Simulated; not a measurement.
# Ga_Al (site 2) in Al3GaN4 (Pm): charge-transition levels and formation energies

Charge states of Ga_Al (site 2) in Al3GaN4 (Pm), set against the band edges. Model: a cell of 96 host atoms with 1 Al taken out and 1 Ga put in.

Program: an electronic-structure code. Level of theory: place-levels on PBEsol runs: charge-transition levels and formation energies with image-charge correction and potential alignment at the atomic sites. Results are calculated unless marked as measured.

This is a report of a sequence of runs, with most program output left out.

## (1) The starting structure

The cell holds 96 atoms: 35 Al, 13 Ga and 48 N. Its edges and angles: a = 10.087 Å, b = 9.390 Å, c = 10.836 Å, α = 90.0°, β = 90.0°, γ = 90.0°. It derives from Al3GaN4 (space group Pm). Nearest the centre at fractional (0.501, 0.667, 0.666): Ga91 at 0.00 Å, N93 at 1.90 Å, N78 at 1.90 Å, N94 at 1.90 Å, N48 at 1.91 Å, Al89 at 3.10 Å, Al73 at 3.10 Å, Ga92 at 3.10 Å.

Known beforehand: the electronic dielectric constant, (4.99, 4.79, 4.80), and the static one, (9.98, 8.63, 8.67), computed on the host (DFPT, PBEsol).

The cell's shortest repeat is 9.4 Å.

## (2) What was run first

Levels follow from differences of total energies between charge states, each relaxed by itself.

Each atom starts 0.05 Å or so off its site in a random direction: a symmetric start keeps its symmetry, and would miss off-centre moves and Jahn–Teller distortions. Forces are taken at one point at (¼, ¼, ¼). The cell holds 1 electron more than the neutral one, with a uniform background that keeps it neutral on the whole. The electron count is odd, so at least one spin is unpaired; this run locks the moment at 1 μB.

The sampling was tested on the host first: at the k-points planned (1x1x1 shifted 0.25 0.25 0.25) its energy lies 0.000 eV an atom from the dense-mesh value, under the bound of 0.02 eV set for this test; that bounds the host's error, not the defect's.

One state's input; the others differ in charge, spin, start and seed, and in occupations where the table says so.

Contents of qm1_M1.relax/input.yaml:

```yaml
crystal:
  lattice:
    - [10.08692036, 0.0, 0.00025278]
    - [0.0, 9.39015678, 0.0]
    - [-0.00644816, 0.0, 10.83601904]
  atoms:
    - { symbol: Al, position: [0.25011429, 0.16666667, 0.08366547] }
    - { symbol: Al, position: [0.00045975, 0.16666667, 0.41740262] }
    - { symbol: Al, position: [0.00054363, 0.0, 0.16584607] }
    - { symbol: Ga, position: [0.24970976, 0.0, 0.33310101] }
    - { symbol: "N", position: [0.05558729, 0.0, 0.33316331] }
    - { symbol: "N", position: [0.06122767, 0.16666667, 0.08357752] }
    - { symbol: "N", position: [0.31256195, 0.16666667, 0.42009678] }
    - { symbol: "N", position: [0.31159516, 0.0, 0.16314772] }
    - { symbol: Al, position: [0.25011429, 0.16666667, 0.58366547] }
    - { symbol: Al, position: [0.00045975, 0.16666667, 0.91740262] }
    - { symbol: Al, position: [0.00054363, 0.0, 0.66584607] }
    - { symbol: Ga, position: [0.24970976, 0.0, 0.83310101] }
    - { symbol: "N", position: [0.05558729, 0.0, 0.83316331] }
    - { symbol: "N", position: [0.06122767, 0.16666667, 0.58357752] }
    - { symbol: "N", position: [0.31256195, 0.16666667, 0.92009678] }
    - { symbol: "N", position: [0.31159516, 0.0, 0.66314772] }
    - { symbol: Al, position: [0.25011429, 0.5, 0.08366547] }
    - { symbol: Al, position: [0.00045975, 0.5, 0.41740262] }
    - { symbol: Al, position: [0.00054363, 0.33333333, 0.16584607] }
    - { symbol: Ga, position: [0.24970976, 0.33333333, 0.33310101] }
    - { symbol: "N", position: [0.05558729, 0.33333333, 0.33316331] }
    - { symbol: "N", position: [0.06122767, 0.5, 0.08357752] }
    - { symbol: "N", position: [0.31256195, 0.5, 0.42009678] }
    - { symbol: "N", position: [0.31159516, 0.33333333, 0.16314772] }
    - { symbol: Al, position: [0.25011429, 0.5, 0.58366547] }
    - { symbol: Al, position: [0.00045975, 0.5, 0.91740262] }
    - { symbol: Al, position: [0.00054363, 0.33333333, 0.66584607] }
    - { symbol: Ga, position: [0.24970976, 0.33333333, 0.83310101] }
    - { symbol: "N", position: [0.05558729, 0.33333333, 0.83316331] }
    - { symbol: "N", position: [0.06122767, 0.5, 0.58357752] }
    - { symbol: "N", position: [0.31256195, 0.5, 0.92009678] }
    - { symbol: "N", position: [0.31159516, 0.33333333, 0.66314772] }
    - { symbol: Al, position: [0.25011429, 0.83333333, 0.08366547] }
    - { symbol: Al, position: [0.00045975, 0.83333333, 0.41740262] }
    - { symbol: Al, position: [0.00054363, 0.66666667, 0.16584607] }
    - { symbol: Ga, position: [0.24970976, 0.66666667, 0.33310101] }
    - { symbol: "N", position: [0.05558729, 0.66666667, 0.33316331] }
    - { symbol: "N", position: [0.06122767, 0.83333333, 0.08357752] }
    - { symbol: "N", position: [0.31256195, 0.83333333, 0.42009678] }
    - { symbol: "N", position: [0.31159516, 0.66666667, 0.16314772] }
    - { symbol: Al, position: [0.25011429, 0.83333333, 0.58366547] }
    - { symbol: Al, position: [0.00045975, 0.83333333, 0.91740262] }
    - { symbol: Al, position: [0.00054363, 0.66666667, 0.66584607] }
    - { symbol: Ga, position: [0.24970976, 0.66666667, 0.83310101] }
    - { symbol: "N", position: [0.05558729, 0.66666667, 0.83316331] }
    - { symbol: "N", position: [0.06122767, 0.83333333, 0.58357752] }
    - { symbol: "N", position: [0.31256195, 0.83333333, 0.92009678] }
    - { symbol: "N", position: [0.31159516, 0.66666667, 0.66314772] }
    - { symbol: Al, position: [0.75011429, 0.16666667, 0.08366547] }
    - { symbol: Al, position: [0.50045975, 0.16666667, 0.41740262] }
    - { symbol: Al, position: [0.50054363, 0.0, 0.16584607] }
    - { symbol: Ga, position: [0.74970976, 0.0, 0.33310101] }
    - { symbol: "N", position: [0.55558729, 0.0, 0.33316331] }
    - { symbol: "N", position: [0.56122767, 0.16666667, 0.08357752] }
    - { symbol: "N", position: [0.81256195, 0.16666667, 0.42009678] }
    - { symbol: "N", position: [0.81159516, 0.0, 0.16314772] }
    - { symbol: Al, position: [0.75011429, 0.16666667, 0.58366547] }
    - { symbol: Al, position: [0.50045975, 0.16666667, 0.91740262] }
    - { symbol: Al, position: [0.50054363, 0.0, 0.66584607] }
    - { symbol: Ga, position: [0.74970976, 0.0, 0.83310101] }
    - { symbol: "N", position: [0.55558729, 0.0, 0.83316331] }
    - { symbol: "N", position: [0.56122767, 0.16666667, 0.58357752] }
    - { symbol: "N", position: [0.81256195, 0.16666667, 0.92009678] }
    - { symbol: "N", position: [0.81159516, 0.0, 0.66314772] }
    - { symbol: Al, position: [0.75011429, 0.5, 0.08366547] }
    - { symbol: Al, position: [0.50045975, 0.5, 0.41740262] }
    - { symbol: Al, position: [0.50054363, 0.33333333, 0.16584607] }
    - { symbol: Ga, position: [0.74970976, 0.33333333, 0.33310101] }
    - { symbol: "N", position: [0.55558729, 0.33333333, 0.33316331] }
    - { symbol: "N", position: [0.56122767, 0.5, 0.08357752] }
    - { symbol: "N", position: [0.81256195, 0.5, 0.42009678] }
    - { symbol: "N", position: [0.81159516, 0.33333333, 0.16314772] }
    - { symbol: Al, position: [0.75011429, 0.5, 0.58366547] }
    - { symbol: Al, position: [0.50045975, 0.5, 0.91740262] }
    - { symbol: Al, position: [0.50054363, 0.33333333, 0.66584607] }
    - { symbol: Ga, position: [0.74970976, 0.33333333, 0.83310101] }
    - { symbol: "N", position: [0.55558729, 0.33333333, 0.83316331] }
    - { symbol: "N", position: [0.56122767, 0.5, 0.58357752] }
    - { symbol: "N", position: [0.81256195, 0.5, 0.92009678] }
    - { symbol: "N", position: [0.81159516, 0.33333333, 0.66314772] }
    - { symbol: Al, position: [0.75011429, 0.83333333, 0.08366547] }
    - { symbol: Al, position: [0.50045975, 0.83333333, 0.41740262] }
    - { symbol: Al, position: [0.50054363, 0.66666667, 0.16584607] }
    - { symbol: Ga, position: [0.74970976, 0.66666667, 0.33310101] }
    - { symbol: "N", position: [0.55558729, 0.66666667, 0.33316331] }
    - { symbol: "N", position: [0.56122767, 0.83333333, 0.08357752] }
    - { symbol: "N", position: [0.81256195, 0.83333333, 0.42009678] }
    - { symbol: "N", position: [0.81159516, 0.66666667, 0.16314772] }
    - { symbol: Al, position: [0.75011429, 0.83333333, 0.58366547] }
    - { symbol: Al, position: [0.50045975, 0.83333333, 0.91740262] }
    - { symbol: Ga, position: [0.50054363, 0.66666667, 0.66584607] }
    - { symbol: Ga, position: [0.74970976, 0.66666667, 0.83310101] }
    - { symbol: "N", position: [0.55558729, 0.66666667, 0.83316331] }
    - { symbol: "N", position: [0.56122767, 0.83333333, 0.58357752] }
    - { symbol: "N", position: [0.81256195, 0.83333333, 0.92009678] }
    - { symbol: "N", position: [0.81159516, 0.66666667, 0.66314772] }
  host:
    repeats: [2, 3, 2]
    atoms:
      - { symbol: Al, position: [0.50022857, 0.5, 0.16733093] }
      - { symbol: Al, position: [0.00091951, 0.5, 0.83480524] }
      # ... 6 more atoms of the perfect host
total_charge: -1
basis:
  ecutwfc: 420
  xc_grid: 2
hamiltonian:
  xc: pbesol
kpoints:
  mp_grid: { grid: [1, 1, 1], shift: [0.25, 0.25, 0.25] }
magnetization:
  spin_polarized: true
  initial_magnetization: 1
  spin_locking: { lock_magnetization: hard }
scf:
  occupations: { method: fixed }
  max_iter: 100
output:
  forces: true
  charged_corrections:
    epsilon: [4.99, 4.79, 4.8]
    static_epsilon: [9.98, 8.63, 8.67]
    defect_position: [0.500544, 0.666667, 0.665846]
relax:
  f_tol: 0.02
  max_steps: 80
  random_displacement: { amplitude: 0.05, seed: 3519 }
checkpoint:
  write: "../qm1_M1.relax.run"
  compress: false
  write_wavefunctions: true
  write_every: 100000
```

On the command line:

```
> dft run input.yaml --threads 4 --pin off --max-ram 7536MiB --backend cpu --events-out ev --progress --plain --runs-dir out
```

The relaxed structure is kept and the sampling changed to a 2×2×2 shifted mesh.

The run of this state that the levels use, under PBEsol:

Contents of qm1_M1.point/input.yaml:

```yaml
crystal:
  checkpoint: "../qm1_M1.relax.run"
  host: checkpoint
total_charge: -1
basis:
  ecutwfc: 420
  xc_grid: 2
hamiltonian:
  xc: pbesol
kpoints:
  mp_grid: { grid: [2, 2, 2], shift: [0.5, 0.5, 0.5] }
magnetization:
  spin_polarized: true
  initial_magnetization: 1
  spin_locking: { lock_magnetization: hard }
scf:
  occupations: { method: fermi_dirac, width: 0.01 }
  max_iter: 100
output:
  forces: true
  eigenvalues: true
  charged_corrections:
    epsilon: [4.99, 4.79, 4.8]
    static_epsilon: [9.98, 8.63, 8.67]
    defect_position: [0.500544, 0.666667, 0.665846]
  eigenstates: { localisation: true }
  populations: true
  efg: {}
  band_densities: [{ bands: [v1, v1] }, { bands: [c1, c1] }]
  write_density: true
  write_potential: true
  volumetric_format: npy
checkpoint:
  read: "../qm1_M1.relax.run"
  write: "../qm1_M1.point.run"
  compress: false
  write_wavefunctions: false
  write_every: 100000
```

Relaxations under PBEsol at one point at (¼, ¼, ¼); times on 4 threads of Arm Neoverse V1, shared host:

```
charge  moment (μB)  occupations    outcome  steps  largest displacement against the far atoms (Å)     time
    −1            1        fixed  converged      5                                            0.06  3.6 min
     0            0        fixed  converged      5                                            0.06  1.7 min
    +1            1        fixed  converged      7                                            0.06  5.9 min
```

Single points under PBEsol at a 2×2×2 shifted mesh; times on 4 threads of Arm Neoverse V1, shared host:

```
charge  moment (μB)  occupations    outcome     time
    −1            1  fermi-dirac  converged    6 min
     0            0  fermi-dirac  converged  2.9 min
    +1            1  fermi-dirac  converged    6 min
```

Distances (Å) from Ga91 to the nearest atoms after relaxation with PBEsol:

```
charge  moment (μB)      1.      2.      3.      4.       5.       6.
    −1            1  N 1.95  N 1.95  N 1.95  N 1.95  Al 3.11  Al 3.11
     0            0  N 1.94  N 1.95  N 1.95  N 1.95  Al 3.11  Al 3.11
    +1            1  N 1.94  N 1.95  N 1.95  N 1.95  Al 3.11  Ga 3.11
```

## (3) Placing the levels, PBEsol

A charged cell interacts with its images and the background, and its potential has another zero than the host's. place-levels removes the first by a point-charge model, screened by the static dielectric constant since the ions have relaxed around the charge, and the second by comparing potentials at atoms far from the defect.

The host is a run of the defect-free crystal in the same cutoffs, grids and k-points, so that basis and sampling errors cancel in part in the differences. Its band edges come from a run of the primitive cell that searches the zone for them. The host is run in a cell of 48 atoms on a matching mesh. Chemical potentials are energies per atom of Al (fcc) and Ga (alpha-Ga (Cmce)), run with the same functional and cutoff.

Contents of levels.point.yaml:

```yaml
host:
  run: host.point.run
  levels_from: { run: edges.point.run }
states: [qm1_M1.point.run, q0.point.run, qp1_M1.point.run]
geometry_from:
  qm1_M1.point.run: qm1_M1.relax.run
  q0.point.run: q0.relax.run
  qp1_M1.point.run: qp1_M1.relax.run
  host.point.run: host.relax.run
chemical_potentials:
  Al:
    energy: -524.553864
    dataset: <sha256 of the dataset>
  Ga:
    energy: -3743.200989
    dataset: "<sha256 of the dataset>"
epsilon: [4.99, 4.79, 4.8]
static_epsilon: [9.98, 8.63, 8.67]
vertical:
  - { from: qm1_M1.point.run, to: qm1_M1.point_neutral.run }
  - { from: qp1_M1.point.run, to: qp1_M1.point_neutral.run }
```

On the command line:

```
> dft place-levels levels.point.yaml -- --threads 4 --pin off --max-ram 7536MiB
```

The job ended after 0.47 s (4 threads of Arm Neoverse V1, shared host).

Levels between the charges placed, in eV above the valence top:

```
        gap (eV)  (+1/0)  (0/−1)
PBEsol      3.48    0.00    3.50
```

Corrections by state:

```
charge  moment (μB)  image terms and alignment (eV)  band filling (eV)                               ε used  over the lowest of its charge, as the program ranks them, band filling apart (eV)
    +1          1.0                           0.201             -0.265  principal values (8.63, 8.67, 9.98)                                                                              0.000
     0          0.0                           0.000                  -                                    -                                                                              0.000
    −1          1.0                           0.079             -0.879  principal values (8.63, 8.67, 9.98)                                                                              0.000
```

The charged structures listed were also run neutral, and place-levels reads from each pair, by the potential or the spins, how wide the charge is by which they differ; that can be the carrier of either run.

```
charge  rms radius (Å)  spread where it is widest against the cell (Å)  wide from (Å)  reading
    +1             7.3                                            4.08           1.63     wide
    −1             7.6                                            4.13           1.63     wide
```

The neutral runs of these pairs need not share the spin of the lowest neutral state, and very wide values only mean spread over the cell.

From the program's caveats on the states, each cut to its opening words:

- charge +1 (1 μB), −1 (1 μB): it parts from the run at its places by a charge that spreads by about 4.1 Å along one vector (1.6 Å or more is wide), by its potential at epsilon [4.99, 4.79, [...]
- charge +1 (1 μB): a band-filling correction moves a carrier to the host's band edge, which changes its energy by -0.265 eV
- charge −1 (1 μB): a band-filling correction moves a carrier to the host's band edge, which changes its energy by -0.879 eV

Formation energies (eV), elemental references (Δμ(Al) = 0.00 eV, Δμ(Ga) = 0.00 eV):

```
charge  Fermi level at the valence top  at the conduction bottom
    +1                            1.76                      5.24
     0                            1.76                      1.76
    −1                            5.25                      1.78
```

## (4) The same at the relaxations' own k-points

The relaxations' own energies give the levels at their sampling, for comparison.

Contents of levels.relax_mesh.yaml:

```yaml
host:
  run: host.relax.run
  levels_from: { run: edges.relax.run }
states: [qm1_M1.relax.run, q0.relax.run, qp1_M1.relax.run]
chemical_potentials:
  Al:
    energy: -524.553864
    dataset: <sha256 of the dataset>
  Ga:
    energy: -3743.200989
    dataset: "<sha256 of the dataset>"
```

On the command line:

```
> dft place-levels levels.relax_mesh.yaml -- --threads 4 --pin off --max-ram 7536MiB
```

Wall time 0.17 s (4 threads).

Levels between neighbouring charges, in eV above the valence top:

```
                        gap (eV)  (+1/0)  (0/−1)
one point at (¼, ¼, ¼)      3.48    0.00    3.50
  a 2×2×2 shifted mesh      3.48    0.00    3.50
```

Going from one point at (¼, ¼, ¼) to a 2×2×2 shifted mesh moves formation energies against the elements by up to 0.00 eV; band-filling terms, which differ between samplings, are in these energies.

## (5) place-levels, r2SCAN

r2SCAN on the same structure is run to see how far the result rests on the functional, though not on the errors that semilocal functionals share; the sampling changes too, to one point at (¼, ¼, ¼), so differences hold both changes.

Contents of qm1_M1.r2scan/input.yaml:

```yaml
crystal:
  checkpoint: "../qm1_M1.relax.run"
  host: checkpoint
total_charge: -1
basis:
  ecutwfc: 500
  xc_grid: 2
hamiltonian:
  xc: r2scan
kpoints:
  mp_grid: { grid: [1, 1, 1], shift: [0.25, 0.25, 0.25] }
magnetization:
  spin_polarized: true
  initial_magnetization: 1
  spin_locking: { lock_magnetization: hard }
scf:
  occupations: { method: fermi_dirac, width: 0.01 }
  max_iter: 100
output:
  forces: true
  eigenvalues: true
  charged_corrections:
    epsilon: [4.99, 4.79, 4.8]
    static_epsilon: [9.98, 8.63, 8.67]
    defect_position: [0.500544, 0.666667, 0.665846]
checkpoint:
  write: "../qm1_M1.r2scan.run"
  compress: false
  write_wavefunctions: false
  write_every: 100000
```

Elapsed: 2.3 min, on 4 threads; peak memory 4.7 GiB; 9.2 min of CPU time.

Contents of levels.r2scan.yaml:

```yaml
host:
  run: host.r2scan.run
  levels_from: { run: edges.r2scan.run }
states: [qm1_M1.r2scan.run, q0.r2scan.run, qp1_M1.r2scan.run]
geometry_from:
  qm1_M1.r2scan.run: qm1_M1.relax.run
  q0.r2scan.run: q0.relax.run
  qp1_M1.r2scan.run: qp1_M1.relax.run
  host.r2scan.run: host.relax.run
chemical_potentials:
  Al:
    energy: -540.416008
    dataset: <sha256 of the dataset>
  Ga:
    energy: -3790.266927
    dataset: "<sha256 of the dataset>"
```

On the command line:

```
> dft place-levels levels.r2scan.yaml -- --threads 4 --pin off --max-ram 7536MiB
```

Elapsed: 0.05 s, on 4 threads.

The program refused the input before any cycle.

The program's message: “Error: geometry_from (host.relax.run): name the neutral relaxation on whose last places the host stands, to 0.0002 Å”

## (6) Summary of results

| Quantity | Value |
| --- | --- |
| gap of the host | 3.48 eV (PBEsol) |
| level (plus 1/0) | 0.00 eV above the valence top (-0.26 eV above the valence top without the band-filling term) |
| level (0/minus 1) | 3.50 eV above the valence top, past the conduction bottom (4.37 eV above the valence top without the band-filling term) |
| lowest of the charges placed, just above the valence top (0.02 eV) | 0 |
| lowest of the charges placed, just below the conduction bottom (0.02 eV) | 0 |
| lowest formation energy at mid-gap of the charges run, elemental references | 1.76 eV |

Of the charges placed (−1, 0 and +1), 0 is the lowest from 0.02 eV above the valence top to 0.02 eV below the conduction bottom, a gap of 3.48 eV. States placed: +1 at 1 μB; 0 at 0 μB; −1 at 1 μB. Other spin states or structures, where not listed, weren't placed. The program finds carriers beyond a band edge of the host and adds a band-filling term at charge −1 (-0.88 eV) and +1 (-0.26 eV); steps to such a charge show no bound level, and a defect level inside a band would be read the same way. Going from one point at (¼, ¼, ¼) to a 2×2×2 shifted mesh moves formation energies against the elements by up to 0.00 eV; band-filling terms, which differ between samplings, are in these energies. What this leaves open: PBEsol makes the gap too small and tends to spread out bound carriers; where a gas molecule sets a chemical potential or the host's formation energy, its binding is uncorrected.

[Logs are printed without paths, hosts, clocks, repeated set-up lines and the standing remarks that a program may print on its own settings, such as how far it seeks lower states.]

[Hosts, paths, dates, database ids (printed as entryN), source tags and the programs' standing remarks are cut or masked in the printed files.]

[Where a table of states has a column of steps, it counts the stored structures, which are thinned; the runs took as many ionic steps or more.]

[A defect's name tells the site on which it was built; relaxed atoms can leave that site.]

[For some hosts the program warned that the k-mesh of the response run may be too coarse for force constants and the static dielectric constant; such warnings are not shown here.]
